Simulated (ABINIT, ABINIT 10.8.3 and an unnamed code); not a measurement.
# GaAs (F-43m): one GW calculation in two programs

Wanted: a cross-check of GW on GaAs (F-43m) between programs and kinds of potentials.

Main program and level: ABINIT 10.8.3 and the unnamed code; PBE and many-body steps on it, plane waves.

Report form: the programs' logs are mostly left out.

**1. Set-up**

It takes space group F-43m (No. 216, cubic). The conventional cell has a = 5.654 Å, b = 5.654 Å, c = 5.654 Å, α = 90.00°, β = 90.00°, γ = 90.00°. Nearest to Ga lie 4 As at 2.45 Å. As has 4 Ga at 2.45 Å nearest. Farther neighbours are not listed.

The cell and positions come from the Crystallography Open Database and are kept as given unless a step says otherwise.

**2. Empty states on the mesh, 4×4×4 mesh, 164 bands**

This step: ABINIT 10.8.3; DFT, PBE, plane waves, norm-conserving pseudopotentials.

The sums over transitions need many empty states on a uniform mesh; this step solves for them.

run.abi reads:

```
acell 3*1.0 Angstrom
rprim 
  0.000000000000 2.826850000000 2.826850000000
  2.826850000000 0.000000000000 2.826850000000
  2.826850000000 2.826850000000 0.000000000000
ntypat 2
znucl 31 33
natom 2
typat 1 2
xred 
  0.000000000000 0.000000000000 0.000000000000
  0.250000000000 0.250000000000 0.250000000000
pp_dirpath "pseudos"
pseudos "Ga.upf, As.upf"
ecut 45
ngkpt 4 4 4
nshiftk 1
shiftk 0 0 0
kptopt 1
chksymbreak 0
irdden 1
istwfk *1
nband 164
prtvol 0
optdriver 6
gwr_task "HDIAGO"
paral_kgb 0
occopt 1
indata_prefix "in"
outdata_prefix "out"
tmpdata_prefix "tmp"
```

Started as:

```
$ OMP_NUM_THREADS=1 mpirun -n 4 abinit run.abi > log
```

This step gave:

```yaml
gap: 0.5078 eV
k_of_the_valence_top: 0, 0, 0
k_of_the_conduction_bottom: 0, 0, 0
least_direct_gap: 0.5078 eV
k_points_computed: 8
lowest_point_of_the_top_converged_band_above_the_valence_top: 108.1874 eV
```

On this mesh the gap is 0.508 eV.

The density comes from a self-consistent run that is not shown.

**3. Screening, 4×4×4 mesh, 77 bands, screening to 141.5 eV**

The RPA dielectric matrix is built and inverted for each q.

This step: RPA screening on PBE, plane waves, norm-conserving pseudopotentials.

Changes to run.abi since step 2:

```diff
@@ -20,10 +20,11 @@
 chksymbreak 0
-irdden 1
 istwfk *1
-nband 164
-prtvol 0
-optdriver 6
-gwr_task "HDIAGO"
-paral_kgb 0
 occopt 1
+irdwfk 1
+optdriver 3
+nband 77
+ecuteps 5.2
+inclvkb 2
+awtr 1
+symchi 1
 indata_prefix "in"
```

Numbers from this step:

```
ε∞ with local fields, on this mesh, along the program's q direction : 140.2
the same without local fields                                       : 149.5
plasma frequency                                                    : 36.65 eV
plane waves in the screening matrix                                 : 169
```

Local fields lower ε∞ by 6 %. The value itself is an artefact of the mesh, where one narrow direct gap carries too much weight.

**4. ABINIT, norm-conserving, Godby-Needs plasmon pole**

The self-energy is evaluated for the states that the input lists, and the levels follow from it, in one-shot runs by the linearised quasiparticle equation.

This step: G0W0 on PBE, plane waves, norm-conserving pseudopotentials.

Changes to run.abi since step 3:

```diff
@@ -23,8 +23,15 @@
 irdwfk 1
-optdriver 3
+optdriver 4
 nband 77
+gwcalctyp 0
+ecutsigx 45
+symsigma 1
+nkptgw 1
+kptgw 
+  0.0000000000 0.0000000000 0.0000000000
+bdgw 
+  20 26
 ecuteps 5.2
-inclvkb 2
-awtr 1
-symchi 1
+irdscr 1
+ppmodel 1
 indata_prefix "in"
```

This step gave:

```
G0W0 gap on the points computed              : 1.161 eV
starting gap on the mesh                     : 0.5078 eV
k of the valence top                         : 0, 0, 0
k of the conduction bottom                   : 0, 0, 0
Z at the valence top                         : 0.798
Z at the conduction bottom                   : 0.802
least direct G0W0 gap on the computed points : 1.161 eV
```

The gap on the mesh goes from 0.51 eV to 1.16 eV, a correction of +0.65 eV.

**5. The unnamed code, norm-conserving, Godby-Needs plasmon pole**

This step: unnamed code; G0W0 on PBE, plane waves, norm-conserving pseudopotentials.

Now the one-shot GW correction: screening in the RPA, then the self-energy of the levels asked for.

input.yaml reads:

```yaml
crystal:
  lattice:
    - [0.0, 2.82685, 2.82685]
    - [2.82685, 0.0, 2.82685]
    - [2.82685, 2.82685, 0.0]
  atoms:
    - { symbol: Ga, position: [0.0, 0.0, 0.0] }
    - { symbol: As, position: [0.25, 0.25, 0.25] }
kpoints:
  mp_grid: { grid: [4, 4, 4] }
hamiltonian:
  xc: pbe
  pseudopotentials: { kind: nc, accuracy: stringent }
scf:
  occupations: { method: fixed }
gw:
  n_empty_bands: 55
  ecut_chi: 141.5
  qp_bands: [v2, c2]
  qp_kpoints: [[0.0, 0.0, 0.0]]
  screening: { model: godby_needs }
  pair_densities: pseudo
  plasmon_pole_fit_frequency: 36.645
basis:
  ecutwfc: 1224.51
```

Started as:

```
$ dft run input.yaml --threads 4 --pin off --max-ram 7372MiB --backend cpu --events-out ev --progress --plain --runs-dir out
```

Run time: 5.4 s. Hardware: 4 threads; peak memory 0.55 GiB; 20 s of CPU time.

This step gave:

* G0W0 gap on the points computed: 1.168 eV
* starting gap on the mesh: 0.4987 eV
* Z at the valence top: 0.7950
* Z at the conduction bottom: 0.7997
* k of the valence top: 0, 0, 0
* k of the conduction bottom: 0, 0, 0
* gap by the linearised equation: 1.169 eV

Against G0W0 in ABINIT (4×4×4 mesh, 77 bands, screening to 141.5 eV, Godby-Needs plasmon pole), the gap moves by +0.007 eV.

**6. The unnamed code, PAW, contour deformation**

This step: G0W0 on PBE, plane waves, PAW.

input.yaml, the sections that differ from step 5:

```yaml
hamiltonian:
  xc: pbe
gw:
  n_empty_bands: 55
  ecut_chi: 141.5
  qp_bands: [v2, c2]
  qp_kpoints: [[0.0, 0.0, 0.0]]
  screening: { model: contour_deformation }
# crystal, kpoints, scf: as in step 5
# basis: removed
```

It took 2.9 s on 4 threads; peak memory 0.35 GiB.

This step gave:

```yaml
g0w0_gap_on_the_points_computed: 1.372 eV
starting_gap_on_the_mesh: 0.5045 eV
z_at_the_valence_top: 0.7572
z_at_the_conduction_bottom: 0.7660
k_of_the_valence_top: 0, 0, 0
k_of_the_conduction_bottom: 0, 0, 0
gap_by_the_linearised_equation: 1.392 eV
```

Against G0W0 in ABINIT (4×4×4 mesh, 77 bands, screening to 141.5 eV, Godby-Needs plasmon pole), the gap moves by +0.211 eV.

**7. The unnamed code, norm-conserving, contour deformation**

This step: G0W0 on PBE, plane waves, norm-conserving pseudopotentials.

Changes to input.yaml since step 6:

```diff
@@ -12,2 +12,3 @@
   xc: pbe
+  pseudopotentials: { kind: nc, accuracy: stringent }
 scf:
@@ -20 +21,4 @@
   screening: { model: contour_deformation }
+  pair_densities: pseudo
+basis:
+  ecutwfc: 1224.51
```

Wall time 6.8 s (4 threads); peak memory 0.55 GiB.

Numbers from this step:

| Quantity | Value |
| --- | --- |
| G0W0 gap on the points computed | 1.108 eV |
| starting gap on the mesh | 0.4987 eV |
| k of the valence top | 0, 0, 0 |
| k of the conduction bottom | 0, 0, 0 |
| gap by the linearised equation | 1.116 eV |

Against G0W0 in the unnamed code (4×4×4 mesh, 69 bands, screening to 141.5 eV, contour deformation), the gap moves by −0.264 eV.

**8. Side by side**

Times are wall times on the hardware named with each run, good to a factor of about two.

```csv
run,mesh,bands,screening cutoff (eV),DFT gap (eV),gap on the mesh (eV),direct (eV),ε∞ used,time
"ABINIT, norm-conserving, Godby-Needs plasmon pole",4×4×4,77,141.5,0.508,1.161,1.161,140.21,-
"unnamed code, norm-conserving, Godby-Needs plasmon pole",4×4×4,77,141.5,0.499,1.168,-,146.07,5.4 s
"unnamed code, PAW, contour deformation",4×4×4,69,141.5,0.505,1.372,-,141.53,2.9 s
"unnamed code, norm-conserving, contour deformation",4×4×4,77,141.5,0.499,1.108,-,146.07,6.8 s
```

**9. Summary of results**

* ABINIT, norm-conserving, Godby-Needs plasmon pole: 1.161 eV
* the unnamed code, norm-conserving, Godby-Needs plasmon pole: 1.168 eV
* the unnamed code, PAW, contour deformation: 1.372 eV
* the unnamed code, norm-conserving, contour deformation: 1.108 eV
* known limits: not at the basis limit; screening runs away on this mesh; no spin-orbit coupling; coarse k mesh

unnamed code, norm-conserving, Godby-Needs plasmon pole lies +0.007 eV from ABINIT, norm-conserving, Godby-Needs plasmon pole; the starts differ by −0.009 eV and the shifts by +0.016 eV. The unnamed code, PAW, contour deformation lies +0.211 eV from ABINIT, norm-conserving, Godby-Needs plasmon pole; the starts differ by −0.003 eV and the shifts by +0.215 eV. The unnamed code solves the quasiparticle equation for its root while ABINIT linearises it; linearised, the unnamed code gives 1.393 eV, +0.231 eV from ABINIT. The unnamed code, norm-conserving, contour deformation lies −0.053 eV from ABINIT, norm-conserving, Godby-Needs plasmon pole; the starts differ by −0.009 eV and the shifts by −0.043 eV. The unnamed code solves the quasiparticle equation for its root while ABINIT linearises it; linearised, the unnamed code gives 1.117 eV, −0.045 eV from ABINIT. Rows with PAW differ in potentials and in the treatment of core-valence exchange; only pairs with norm-conserving files and the same frequency model test the programs themselves. The unnamed code builds its density on the GW mesh itself and its time holds the whole chain; ABINIT read a density from a denser mesh. Bands and cutoff are finite, so the gap is not at the basis limit. The miss can reach some tenths of an eV and take either sign; the mesh is an error of its own. In the G0W0 runs levels were corrected at 1 k point alone, so a gap called «on the mesh» is the least over those, and an edge elsewhere would be missed. The 4×4×4 mesh is coarse for this cell (its supercell is 16 Å along the shortest edge). The RPA ε∞ on it, from the PBE start, is 146.07; such meshes misread the long-range screening, most where the gap is narrow. On this mesh the RPA ε∞ passes 90, more than nearly any semiconductor shows; a coarse mesh does this where one point with a narrow direct gap carries much weight. The screening is then too strong, and the G0W0 gap should not be taken as the material's. The many-body steps are scalar-relativistic: spin-orbit coupling is not in them.

[Paths, hosts, dates, memory and timing lines, banners, echoed tables and standing remarks are left out of the program output.]

[Logs are printed without paths, hosts, clocks, repeated set-up lines and the standing remarks that a program may print on its own settings, such as how far it seeks lower states.]

[Runs of the session that timed out or met a known fault of the program may be left out.]

[Hosts, paths, dates, database ids (printed as entryN), source tags and the programs' standing remarks are cut or masked in the printed files.]

[G0W0 gaps are taken among the corrected bands and points alone; a level outside them can change the order at an edge.]

[Where the unnamed code stands beside ABINIT at settings called matched, ABINIT's density can come from a denser mesh and the files from another edition; pairs whose starting gaps differed by over 0.03 eV were left out, so agreement reads better than it is.]
